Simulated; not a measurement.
# Charge state +2 of H_O in GaBO3 (R-3c)

Aim: the structure, spin and electronic states of H_O in GaBO3 (R-3c) with charge +2. The model is a cell of 80 host atoms with 1 O taken out and 1 H put in.

Program: an electronic-structure code. Level of theory: plane-wave PAW DFT, PBEsol and LDA; relaxation and single points of a defect supercell at fixed charge in a uniform background. Results are calculated unless marked as measured.

## Step 1: The starting structure

The cell holds 80 atoms: 16 Ga, 16 B, 47 O and 1 H. Its edges and angles: a = 10.832 Å, b = 10.832 Å, c = 10.832 Å, α = 50.1°, β = 50.1°, γ = 50.1°. It derives from GaBO3 (space group R-3c). Nearest the centre at fractional (0.625, 0.474, 0.276): H46 at 0.00 Å, B63 at 1.38 Å, Ga72 at 1.99 Å, Ga41 at 1.99 Å, O77 at 2.39 Å, O25 at 2.39 Å, O68 at 2.75 Å, O28 at 2.75 Å. The cell carries charge +2.

The host's dielectric constants go in as inputs: (3.90, 3.90, 3.48) for the electrons alone, (10.39, 10.39, 11.08) with the ions, from a response run on this crystal (DFPT, PBEsol) at that run's own cell.

The cell's shortest repeat is 9.2 Å.

The run is spin-polarised, with the moment locked to 1 μB.

## Step 2: Relaxation, PBEsol

Each atom starts 0.05 Å or so off its site in a random direction: a symmetric start keeps its symmetry, and would miss off-centre moves and Jahn–Teller distortions. Forces are taken at one point at (¼, ¼, ¼). The cell holds 2 electrons fewer than the neutral one, with a uniform background that keeps it neutral on the whole. The electron count is odd, so at least one spin is unpaired; this run locks the moment at 1 μB.

A first try with fixed occupations did not converge (80 cycles in all, 1.8 min). This run has a Fermi–Dirac width of 0.01 eV.

File qp2_M1.relax_smeared/input.yaml:

```yaml
crystal:
  lattice:
    - [4.58490462, 2.64709591, 9.44984534]
    - [-4.58490462, 2.64709591, 9.44984534]
    - [0.0, -5.29419183, 9.44984534]
  atoms:
    - { symbol: Ga, position: [0.25, 0.25, 0.25] }
    - { symbol: Ga, position: [0.0, 0.0, 0.0] }
    - { symbol: B, position: [0.125, 0.125, 0.125] }
    - { symbol: B, position: [0.375, 0.375, 0.375] }
    - { symbol: O, position: [0.47446154, 0.27553846, 0.125] }
    - { symbol: O, position: [0.125, 0.47446154, 0.27553846] }
    - { symbol: O, position: [0.27553846, 0.125, 0.47446154] }
    - { symbol: O, position: [0.375, 0.02553846, 0.22446154] }
    - { symbol: O, position: [0.22446154, 0.375, 0.02553846] }
    - { symbol: O, position: [0.02553846, 0.22446154, 0.375] }
    - { symbol: Ga, position: [0.25, 0.25, 0.75] }
    - { symbol: Ga, position: [0.0, 0.0, 0.5] }
    - { symbol: B, position: [0.125, 0.125, 0.625] }
    - { symbol: B, position: [0.375, 0.375, 0.875] }
    - { symbol: O, position: [0.47446154, 0.27553846, 0.625] }
    - { symbol: O, position: [0.125, 0.47446154, 0.77553846] }
    - { symbol: O, position: [0.27553846, 0.125, 0.97446154] }
    - { symbol: O, position: [0.375, 0.02553846, 0.72446154] }
    - { symbol: O, position: [0.22446154, 0.375, 0.52553846] }
    - { symbol: O, position: [0.02553846, 0.22446154, 0.875] }
    - { symbol: Ga, position: [0.25, 0.75, 0.25] }
    - { symbol: Ga, position: [0.0, 0.5, 0.0] }
    - { symbol: B, position: [0.125, 0.625, 0.125] }
    - { symbol: B, position: [0.375, 0.875, 0.375] }
    - { symbol: O, position: [0.47446154, 0.77553846, 0.125] }
    - { symbol: O, position: [0.125, 0.97446154, 0.27553846] }
    - { symbol: O, position: [0.27553846, 0.625, 0.47446154] }
    - { symbol: O, position: [0.375, 0.52553846, 0.22446154] }
    - { symbol: O, position: [0.22446154, 0.875, 0.02553846] }
    - { symbol: O, position: [0.02553846, 0.72446154, 0.375] }
    - { symbol: Ga, position: [0.25, 0.75, 0.75] }
    - { symbol: Ga, position: [0.0, 0.5, 0.5] }
    - { symbol: B, position: [0.125, 0.625, 0.625] }
    - { symbol: B, position: [0.375, 0.875, 0.875] }
    - { symbol: O, position: [0.47446154, 0.77553846, 0.625] }
    - { symbol: O, position: [0.125, 0.97446154, 0.77553846] }
    - { symbol: O, position: [0.27553846, 0.625, 0.97446154] }
    - { symbol: O, position: [0.375, 0.52553846, 0.72446154] }
    - { symbol: O, position: [0.22446154, 0.875, 0.52553846] }
    - { symbol: O, position: [0.02553846, 0.72446154, 0.875] }
    - { symbol: Ga, position: [0.75, 0.25, 0.25] }
    - { symbol: Ga, position: [0.5, 0.0, 0.0] }
    - { symbol: B, position: [0.625, 0.125, 0.125] }
    - { symbol: B, position: [0.875, 0.375, 0.375] }
    - { symbol: O, position: [0.97446154, 0.27553846, 0.125] }
    - { symbol: H, position: [0.625, 0.47446154, 0.27553846] }
    - { symbol: O, position: [0.77553846, 0.125, 0.47446154] }
    - { symbol: O, position: [0.875, 0.02553846, 0.22446154] }
    - { symbol: O, position: [0.72446154, 0.375, 0.02553846] }
    - { symbol: O, position: [0.52553846, 0.22446154, 0.375] }
    - { symbol: Ga, position: [0.75, 0.25, 0.75] }
    - { symbol: Ga, position: [0.5, 0.0, 0.5] }
    - { symbol: B, position: [0.625, 0.125, 0.625] }
    - { symbol: B, position: [0.875, 0.375, 0.875] }
    - { symbol: O, position: [0.97446154, 0.27553846, 0.625] }
    - { symbol: O, position: [0.625, 0.47446154, 0.77553846] }
    - { symbol: O, position: [0.77553846, 0.125, 0.97446154] }
    - { symbol: O, position: [0.875, 0.02553846, 0.72446154] }
    - { symbol: O, position: [0.72446154, 0.375, 0.52553846] }
    - { symbol: O, position: [0.52553846, 0.22446154, 0.875] }
    - { symbol: Ga, position: [0.75, 0.75, 0.25] }
    - { symbol: Ga, position: [0.5, 0.5, 0.0] }
    - { symbol: B, position: [0.625, 0.625, 0.125] }
    - { symbol: B, position: [0.875, 0.875, 0.375] }
    - { symbol: O, position: [0.97446154, 0.77553846, 0.125] }
    - { symbol: O, position: [0.625, 0.97446154, 0.27553846] }
    - { symbol: O, position: [0.77553846, 0.625, 0.47446154] }
    - { symbol: O, position: [0.875, 0.52553846, 0.22446154] }
    - { symbol: O, position: [0.72446154, 0.875, 0.02553846] }
    - { symbol: O, position: [0.52553846, 0.72446154, 0.375] }
    - { symbol: Ga, position: [0.75, 0.75, 0.75] }
    - { symbol: Ga, position: [0.5, 0.5, 0.5] }
    - { symbol: B, position: [0.625, 0.625, 0.625] }
    - { symbol: B, position: [0.875, 0.875, 0.875] }
    - { symbol: O, position: [0.97446154, 0.77553846, 0.625] }
    - { symbol: O, position: [0.625, 0.97446154, 0.77553846] }
    - { symbol: O, position: [0.77553846, 0.625, 0.97446154] }
    - { symbol: O, position: [0.875, 0.52553846, 0.72446154] }
    - { symbol: O, position: [0.72446154, 0.875, 0.52553846] }
    - { symbol: O, position: [0.52553846, 0.72446154, 0.875] }
  host:
    repeats: [2, 2, 2]
    atoms:
      - { symbol: Ga, position: [0.5, 0.5, 0.5] }
      - { symbol: Ga, position: [0.0, 0.0, 0.0] }
      # ... 8 more atoms of the perfect host
total_charge: 2
basis:
  ecutwfc: 420
  xc_grid: 2
hamiltonian:
  xc: pbesol
kpoints:
  mp_grid: { grid: [1, 1, 1], shift: [0.25, 0.25, 0.25] }
magnetization:
  spin_polarized: true
  initial_magnetization: 1
  spin_locking: { lock_magnetization: hard }
scf:
  occupations: { method: fermi_dirac, width: 0.01 }
  max_iter: 80
output:
  forces: true
  charged_corrections:
    epsilon: [3.9, 3.9, 3.48]
    static_epsilon: [10.39, 10.39, 11.08]
    defect_position: [0.625, 0.474462, 0.275538]
relax:
  f_tol: 0.02
  max_steps: 80
  random_displacement: { amplitude: 0.05, seed: 3142 }
checkpoint:
  write: "../qp2_M1.relax_smeared.run"
  compress: false
  write_wavefunctions: true
  write_every: 100000
```

Command:

```console
$ dft run input.yaml --threads 4 --pin off --max-ram 7536MiB --backend cpu --events-out ev --progress --plain --runs-dir out
```

Numbers of over 12 decimals in the logs are rounded to 6 here.

Log:

```text
[... repeated set-up lines and file paths are left out, and long positions are rounded to six places ...]
Engine: dft, aarch64-unknown-linux-gnu
Pseudopotentials: kind: paw
Pseudopotential: Ga, paw, valence charge 13, recommended cutoff 420 eV (normal), Ga.paw
Pseudopotential: B, paw, valence charge 3, recommended cutoff 420 eV (normal), B.paw
Pseudopotential: O, paw, valence charge 6, recommended cutoff 420 eV (normal), O.paw
Pseudopotential: H, paw, valence charge 1, recommended cutoff 420 eV (normal), H.paw
Functional definition: PBEsol
  exchange = pbesol_x
  correlation = pbesol_c
Crystal: 80 atoms, lattice volume = 688.139 Å³
Basis set: ecut = 420 eV, 13447 PW (Γ), exchange–correlation on 150×150×150 points (8 copies of the dense FFT grid, shifted against one another)
Bands: 349, of which v1, the nominal top of the filled ones, is band 269 counted from 1 (268 counted from 0)
Symmetry: 1 space group operations
k-points: 1
Non-local potential: Ga, projectors of the file, l = 0: 2, l = 1: 2, l = 2: 3, l = 3: 1
Non-local potential: B, projectors of the file, l = 0: 2, l = 1: 2, l = 2: 1
Non-local potential: O, projectors of the file, l = 0: 2, l = 1: 2, l = 2: 1
Non-local potential: H, projectors of the file, l = 0: 2, l = 1: 1
PAW form: soft (Blöchl's): semilocal exchange-correlation on the pseudo side does not see the compensation charge
PAW frozen core: Ga, regenerated for the run's functional, and the local potential with it (the file was generated under x = pbe(κ = 0.804, μ = 0.219515), c = pbe(β = 0.066725))
PAW frozen core: B, regenerated for the run's functional, and the local potential with it (the file was generated under x = pbe(κ = 0.804, μ = 0.219515), c = pbe(β = 0.066725))
PAW frozen core: O, regenerated for the run's functional, and the local potential with it (the file was generated under x = pbe(κ = 0.804, μ = 0.219515), c = pbe(β = 0.066725))
PAW one-centre angular grid: Ga, 590 points (default); XC on 64 Gauss nodes
PAW one-centre angular grid: B, 110 points (default); XC on 64 Gauss nodes
PAW one-centre angular grid: O, 110 points (default); XC on 64 Gauss nodes
PAW one-centre angular grid: H, 110 points (default); XC on 64 Gauss nodes
Initial density: superposition of atomic densities (chi_scale 0.1, normalization cell, long waves kept (reshape's long-wave potential 0.33 eV rms))
Starting moments: Σ|m| = 1 μB on 80 of 80 sites
Initial wavefunctions: pseudopotential atomic-orbital guess
Functional: x = pbesol(κ = 0.804, μ = 0.123457), c = pbesol(β = 0.046)
SCF iter   1: F=—  HF=-88802.487160 eV  |F-HF|=—  |Δ(HF+E_count)|=         —  Δρ=6.95e-2 (↑6.77e-2 ↓6.95e-2)  dr2=7.05e1  dr2_m=3.17e-1  M=1.000 μB ∫|m|=1.031 μB  β_m=0.30  ethr=3.10e-3  ⟨swp⟩=6.0  Hψ=2486  notcnv=0  defer=122
preconditioner: auto → Resta (q_TF=auto, 2.618 Å⁻¹)  ε∞=3.9  [insulator: Δε(μ)=0.080 eV  Ē_g=19.390 eV  σ=0.010 eV  W_gap=0.96  n_scr=210 (ndim 8)  ℏωp=32.8 eV  f_vac=0.000  D(μ)=3.63/eV (n_scr^D=14)  ε∞_Penn≈3.9]
spin=Collinear: Resta preconditioning applied to the charge; magnetization (m = ρ↑ − ρ↓) channel mixes plain (no charge-response kernel on spin).
SCF iter   2: F=—  HF=-88786.028734 eV  |F-HF|=—  |Δ(HF+E_count)|=    1.65e1  Δρ=4.44e-2 (↑4.32e-2 ↓4.44e-2)  dr2=2.83e1  dr2_m=9.28e-2  M=1.000 μB ∫|m|=1.041 μB  β_m=0.51  ethr=3.10e-3  ⟨swp⟩=2.0  Hψ=1258  notcnv=0  defer=150
SCF iter   3: F=—  HF=-88776.122240 eV  |F-HF|=—  |Δ(HF+E_count)|=    9.91e0  Δρ=2.75e-2 (↑1.46e-2 ↓2.75e-2)  dr2=8.34e0  dr2_m=6.43e-1  M=1.000 μB ∫|m|=1.142 μB  β_m=0.49  ethr=3.10e-3  ⟨swp⟩=2.0  Hψ=1068  notcnv=0  defer=150
SCF iter   4: F=—  HF=-88774.639899 eV  |F-HF|=—  |Δ(HF+E_count)|=    1.48e0  Δρ=7.83e-3 (↑6.04e-3 ↓7.83e-3)  dr2=1.40e0  dr2_m=2.58e-2  M=1.000 μB ∫|m|=1.094 μB  β_m=0.54  ethr=1.55e-3  ⟨swp⟩=2.0  Hψ=924  notcnv=0  defer=150
SCF iter   5: F=—  HF=-88774.471809 eV  |F-HF|=—  |Δ(HF+E_count)|=   1.68e-1  Δρ=5.17e-3 (↑2.64e-3 ↓5.17e-3)  dr2=5.49e-1  dr2_m=2.58e-2  M=1.000 μB ∫|m|=1.090 μB  β_m=0.70  ethr=2.61e-4  ⟨swp⟩=3.0  Hψ=1134  notcnv=0  defer=150
SCF iter   6: F=—  HF=-88774.510526 eV  |F-HF|=—  |Δ(HF+E_count)|=   3.87e-2  Δρ=7.51e-3 (↑1.98e-3 ↓7.51e-3)  dr2=6.53e-1  dr2_m=6.58e-2  M=1.000 μB ∫|m|=1.121 μB  β_m=0.60  ethr=1.02e-4  ⟨swp⟩=2.0  Hψ=892  notcnv=0  defer=150
SCF iter   7: F=—  HF=-88774.481281 eV  |F-HF|=—  |Δ(HF+E_count)|=   2.92e-2  Δρ=7.48e-3 (↑8.18e-4 ↓7.48e-3)  dr2=4.17e-1  dr2_m=8.73e-2  M=1.000 μB ∫|m|=1.121 μB  β_m=0.59  ethr=1.02e-4  ⟨swp⟩=2.0  Hψ=618  notcnv=0  defer=150
SCF iter   8: F=—  HF=-88774.465588 eV  |F-HF|=—  |Δ(HF+E_count)|=   1.57e-2  Δρ=2.45e-3 (↑6.14e-4 ↓2.45e-3)  dr2=4.34e-2  dr2_m=1.01e-2  M=1.000 μB ∫|m|=1.099 μB  β_m=0.65  ethr=7.76e-5  ⟨swp⟩=1.5  Hψ=549  notcnv=0  defer=150
SCF iter   9: F=—  HF=-88774.465948 eV  |F-HF|=—  |Δ(HF+E_count)|=   3.60e-4  Δρ=2.15e-3 (↑3.72e-4 ↓2.15e-3)  dr2=4.59e-2  dr2_m=6.66e-3  M=1.000 μB ∫|m|=1.103 μB  β_m=0.57  ethr=8.08e-6  ⟨swp⟩=2.0  Hψ=1013  notcnv=0  defer=150
SCF iter  10: F=—  HF=-88774.464546 eV  |F-HF|=—  |Δ(HF+E_count)|=   1.40e-3  Δρ=8.27e-4 (↑2.37e-4 ↓8.27e-4)  dr2=7.57e-3  dr2_m=1.00e-3  M=1.000 μB ∫|m|=1.098 μB  β_m=0.55  ethr=8.08e-6  ⟨swp⟩=1.5  Hψ=590  notcnv=0  defer=150
SCF iter  11: F=—  HF=-88774.465644 eV  |F-HF|=—  |Δ(HF+E_count)|=   1.10e-3  Δρ=8.18e-4 (↑1.56e-4 ↓8.18e-4)  dr2=6.49e-3  dr2_m=9.84e-4  M=1.000 μB ∫|m|=1.100 μB  β_m=0.49  ethr=1.41e-6  ⟨swp⟩=2.0  Hψ=629  notcnv=0  defer=150
SCF iter  12: F=—  HF=-88774.465445 eV  |F-HF|=—  |Δ(HF+E_count)|=   1.99e-4  Δρ=3.85e-4 (↑1.00e-4 ↓3.85e-4)  dr2=2.36e-3  dr2_m=2.05e-4  M=1.000 μB ∫|m|=1.099 μB  β_m=0.48  ethr=1.21e-6  ⟨swp⟩=1.5  Hψ=642  notcnv=0  defer=150
SCF iter  13: F=—  HF=-88774.465348 eV  |F-HF|=—  |Δ(HF+E_count)|=   9.67e-5  Δρ=1.82e-4 (↑6.04e-5 ↓1.82e-4)  dr2=6.70e-4  dr2_m=5.20e-5  M=1.000 μB ∫|m|=1.099 μB  β_m=0.58  ethr=4.39e-7  ⟨swp⟩=1.0  Hψ=548  notcnv=0  defer=150
SCF iter  14: F=—  HF=-88774.465311 eV  |F-HF|=—  |Δ(HF+E_count)|=   3.74e-5  Δρ=2.01e-4 (↑5.66e-5 ↓2.01e-4)  dr2=6.26e-4  dr2_m=4.44e-5  M=1.000 μB ∫|m|=1.099 μB  β_m=0.46  ethr=1.25e-7  ⟨swp⟩=2.0  Hψ=819  notcnv=0  defer=150
SCF iter  15: F=—  HF=-88774.465260 eV  |F-HF|=—  |Δ(HF+E_count)|=   5.10e-5  Δρ=8.27e-5 (↑3.02e-5 ↓8.27e-5)  dr2=1.25e-4  dr2_m=1.09e-5  M=1.000 μB ∫|m|=1.099 μB  β_m=0.51  ethr=1.17e-7  ⟨swp⟩=1.5  Hψ=549  notcnv=0  defer=150
SCF iter  16: F=—  HF=-88774.465252 eV  |F-HF|=—  |Δ(HF+E_count)|=   7.64e-6  Δρ=7.17e-5 (↑2.47e-5 ↓7.17e-5)  dr2=1.06e-4  dr2_m=6.47e-6  M=1.000 μB ∫|m|=1.099 μB  β_m=0.47  ethr=2.32e-8  ⟨swp⟩=1.5  Hψ=601  notcnv=0  defer=150
[...]
SCF iter   6: F=—  HF=-88777.160309 eV  |F-HF|=—  |Δ(HF+E_count)|=   3.48e-7  Δρ=2.23e-5 (↑1.01e-5 ↓2.23e-5)  dr2=8.69e-6  dr2_m=4.62e-7  M=1.000 μB ∫|m|=1.113 μB  β_m=0.52  ethr=2.64e-9  ⟨swp⟩=2.5  Hψ=871  notcnv=0  defer=152
SCF iter   7: F=—  HF=-88777.160308 eV  |F-HF|=—  |Δ(HF+E_count)|=   9.29e-7  Δρ=6.09e-6 (↑4.72e-6 ↓6.09e-6)  dr2=2.22e-6  dr2_m=2.64e-8  M=1.000 μB ∫|m|=1.113 μB  β_m=0.56  ethr=1.62e-9  ⟨swp⟩=2.0  Hψ=813  notcnv=0  defer=152
SCF iter   8: F=—  HF=-88777.160308 eV  |F-HF|=—  |Δ(HF+E_count)|=   2.18e-7  Δρ=5.30e-6 (↑2.76e-6 ↓5.30e-6)  dr2=7.22e-7  dr2_m=4.63e-8  M=1.000 μB ∫|m|=1.113 μB  β_m=0.68  ethr=4.14e-10  ⟨swp⟩=1.5  Hψ=683  notcnv=0  defer=152
SCF iter   9: F=—  HF=-88777.160308 eV  |F-HF|=—  |Δ(HF+E_count)|=   4.81e-8  Δρ=5.61e-6 (↑1.60e-6 ↓5.61e-6)  dr2=4.60e-7  dr2_m=3.59e-8  M=1.000 μB ∫|m|=1.113 μB  β_m=0.64  ethr=1.35e-10  ⟨swp⟩=2.0  Hψ=801  notcnv=0  defer=152
SCF iter  10: F=—  HF=-88777.160308 eV  |F-HF|=—  |Δ(HF+E_count)|=   4.23e-8  Δρ=2.76e-6 (↑1.01e-6 ↓2.76e-6)  dr2=1.39e-7  dr2_m=8.07e-9  M=1.000 μB ∫|m|=1.113 μB  β_m=0.56  ethr=8.56e-11  ⟨swp⟩=2.0  Hψ=844  notcnv=0  defer=152
iter 11 did not close the SCF: its close was put off for a magnetic moment that had not settled (scf_convergence_deferred on its scf_iter line)
SCF iter  11: F=-88777.160308 eV  HF=-88777.160308 eV  |F-HF|=7.40e-8  |Δ(HF+E_count)|=   1.17e-8  Δρ=3.06e-6 (↑6.85e-7 ↓3.06e-6)  dr2=9.54e-8  dr2_m=1.34e-8  M=1.000 μB ∫|m|=1.113 μB  β_m=0.49  ethr=1.86e-11  ⟨swp⟩=3.0  Hψ=1497  notcnv=0
iter 12 did not close the SCF: its close was put off for a magnetic moment that had not settled (scf_convergence_deferred on its scf_iter line)
SCF iter  12: F=-88777.160308 eV  HF=-88777.160308 eV  |F-HF|=2.03e-8  |Δ(HF+E_count)|=   5.21e-9  Δρ=8.45e-7 (↑5.35e-7 ↓8.45e-7)  dr2=2.87e-8  dr2_m=1.26e-9  M=1.000 μB ∫|m|=1.113 μB  β_m=0.75  ethr=1.78e-11  ⟨swp⟩=2.0  Hψ=1393  notcnv=0
iter 13 did not close the SCF: its close was put off for a magnetic moment that had not settled (scf_convergence_deferred on its scf_iter line)
SCF iter  13: F=-88777.160308 eV  HF=-88777.160308 eV  |F-HF|=1.25e-8  |Δ(HF+E_count)|=   2.37e-9  Δρ=9.92e-7 (↑3.65e-7 ↓9.92e-7)  dr2=1.44e-8  dr2_m=9.88e-10  M=1.000 μB ∫|m|=1.113 μB  β_m=0.60  ethr=5.34e-12  ⟨swp⟩=1.0  Hψ=1696  notcnv=0
SCF iter  14: F=-88777.160308 eV  HF=-88777.160308 eV  |F-HF|=2.28e-9  |Δ(HF+E_count)|=   1.37e-9  Δρ=3.83e-7 (↑1.94e-7 ↓3.83e-7)  dr2=3.09e-9  dr2_m=1.92e-10  M=1.000 μB ∫|m|=1.113 μB  ethr=2.68e-12  ⟨swp⟩=1.0  Hψ=1357  notcnv=0
SCF 6 converged in 14 iterations: F = -88777.160308 eV  dr2 = 3.09e-9
relax step   6: F+E_penalty+E_count = -88777.16030812 eV  Δ(F+E_penalty+E_count) = -3.690e-4 eV  max|allowed force component| = 7.843e-3 eV/Å  Δτ_max = 0.0067 Å  (14 SCF iters, accepted)
NSCF: frozen V_eff on 1 k-points
the band table was solved once a step of the walk had ended and its energy, with any forces and stress, was formed, with the checks that follow a solve (2648 applications of the Hamiltonian). They found nothing against the state; [...]
SCF converged after 14 iterations
Stability checked in part: among states of this total moment the steps that led to this state did not find it unstable. No probe was made; neither looks for a lower state of another moment (fixed_total_moment; see scf.lower_state_search)
Magnetization: 1.0000 μB (269.0000 up, 268.0000 down)
Absolute magnetization: 1.1113 μB (∫|ρ↑−ρ↓|, with the PAW one-centre terms)
Spin contamination: 0.0003 ħ² per cell (⟨S²⟩ above its minimum at these occupations)
Per-site moments (μB) at R_I (Å): [(-0.000430936, 0.817017), (-0.000410905, 0.807543), (-0.000606426, 0.569698), [... 77 left out ...]
Free energy (F): -88777.160308 eV
Harris-Foulkes:  -88777.160308 eV  (|F-HF|=2.28e-9)
Internal energy: -88777.145410 eV  (E = F + TS)
E sigma→0 (E₀):  -88777.152859 eV
Entropy (-TS):   -0.014898 eV (-0.186 meV/atom)
Fermi energy:    7.463180 (↑ 9.573064, ↓ 7.463136) eV
--- Per-component energies (eV) ---
  E_band       = -631.930695
  E_kinetic    = 10904.902065
  E_local      = -44490.201157  (includes V_loc(G=0)·N_el)
  E_nonlocal   = 9439.375068
  E_hartree    = 19014.121402
  E_xc         = -4974.354504
  E_vxc        = -5867.316735  (∫ρ·V_xc dr)
  E_paw        = -39771.749001  (= ΣΔE_a)
  E_vpaw       = -8647.046195  (= ΣTr[D̂ρ^β])
  E_aug_tail   = 0.114824  (compensation charges beyond the density's cutoff)
  E_ewald      = -38915.055660
  E_core_change = 15.701552  (= ΣΔE_core)
  E_smearing   = -0.014898  (= −TS)
  E_closure    = -0.000000  (closes the sum)
  E_deformation_potential = 33.958749  (in the stress; not in F)
  Σ components = -88777.160308   (vs F -88777.160308, Δ=0.00e0)
--- Forces (eV/Å), atoms counted from 1 ---
  atom   1  Ga     0.00090026    -0.00118617    -0.00036373
  atom   2  Ga     0.00019167    -0.00175263    -0.00365650
  [... 22 atoms left out ...]
  atom  25  O      0.00377532     0.00083361    -0.00057990
  [... 1 atom left out ...]
  atom  27  O      0.00022276     0.00161124     0.00009057
  atom  28  O      0.00274300    -0.00055100    -0.00185419
  [... 12 atoms left out ...]
  atom  41  Ga     0.00130964     0.00315001    -0.00406083
  [... 3 atoms left out ...]
  atom  45  O      0.00042495    -0.00090370    -0.00043439
  atom  46  H     -0.00264237     0.00548574     0.00091927
  [... 16 atoms left out ...]
  atom  63  B     -0.00008918    -0.00120409    -0.00186293
  [... 4 atoms left out ...]
  atom  68  O     -0.00017220    -0.00111837    -0.00066788
  [... 3 atoms left out ...]
  atom  72  Ga    -0.00295973    -0.00106884     0.00197941
  [... 4 atoms left out ...]
  atom  77  O      0.00079967    -0.00510097    -0.00061084
  [... 3 atoms left out ...]
  max |Σ_I F_I| component: 1.03e-5 eV/Å
--- Charged-cell corrections in eV (Makov–Payne, q = +2.000 e, ε = [10.390, 10.390, 11.080]) ---
  F (periodic)     = -88777.160308  (uncorrected; the corrections below are reported, never added to it)
  E_corr1          = +0.881363  (monopole, q²α_M/2ε̄L, of the cell on which ε is isotropic)
  F Makov-Payne    = -88776.278945  (F + E_corr1; no measured alignment; for a localised charge, not one spread in a band: unchecked)
  no potential alignment in this run, which stands beside a crystal: run the host's input off dft write-host-input, and read the two finished runs by dft place-levels (neither reads a slab, a wire or a sheet, whose cell leaves a vacuum)
--- Band table (eV) ---
  k-point 0 ↑: bands = ["-12.4157", "-12.0827", "-11.6295", "-11.5637", [... 341 left out ...] "20.2244", "20.2808", "20.4414", "20.5473"]
  k-point 0 ↓: bands = ["-12.3904", "-12.0576", "-11.6059", "-11.5397", [... 341 left out ...] "20.2321", "20.2885", "20.4485", "20.5559"]
--- Relaxed structure (6 steps of the walk, 6 accepted, 0 SCFs on fresh bases) ---
  F+E_penalty+E_count = -88777.16030812 eV   max|allowed force component| = 7.843e-3 eV/Å
  atoms:
    - { symbol: Ga, position: [0.248807, 0.248605, 0.253408] }
    - { symbol: Ga, position: [0.001826, -0.002972, -0.002546] }
    [... 22 atoms left out ...]
    - { symbol: O, position: [0.473813, 0.777267, 0.123512] }
    [... 1 atom left out ...]
    - { symbol: O, position: [0.278631, 0.625177, 0.474160] }
    - { symbol: O, position: [0.382983, 0.525214, 0.224971] }
    [... 12 atoms left out ...]
    - { symbol: Ga, position: [0.761039, 0.229260, 0.244887] }
    [... 3 atoms left out ...]
    - { symbol: O, position: [0.970537, 0.275900, 0.124852] }
    - { symbol: H, position: [0.624597, 0.494516, 0.255477] }
    [... 16 atoms left out ...]
    - { symbol: B, position: [0.624607, 0.632812, 0.117228] }
    [... 4 atoms left out ...]
    - { symbol: O, position: [0.866236, 0.525005, 0.224857] }
    [... 3 atoms left out ...]
    - { symbol: Ga, position: [0.488124, 0.505132, 0.520849] }
    [... 4 atoms left out ...]
    - { symbol: O, position: [0.775365, 0.626609, 0.972735] }
    [... 3 atoms left out ...]
```

Run time: 3.8 min. Hardware: 4 threads of Arm Neoverse V2, shared host; peak memory 3 GiB.

(Part 1 of 2 ends here.)

[Logs are printed without paths, hosts, clocks, repeated set-up lines and the standing remarks that a program may print on its own settings, such as how far it seeks lower states.]

[Hosts, paths, dates, database ids (printed as entryN), source tags and the programs' standing remarks are cut or masked in the printed files.]

[A defect's name tells the site on which it was built; relaxed atoms can leave that site.]

[For some hosts the program warned that the k-mesh of the response run may be too coarse for force constants and the static dielectric constant; such warnings are not shown here.]
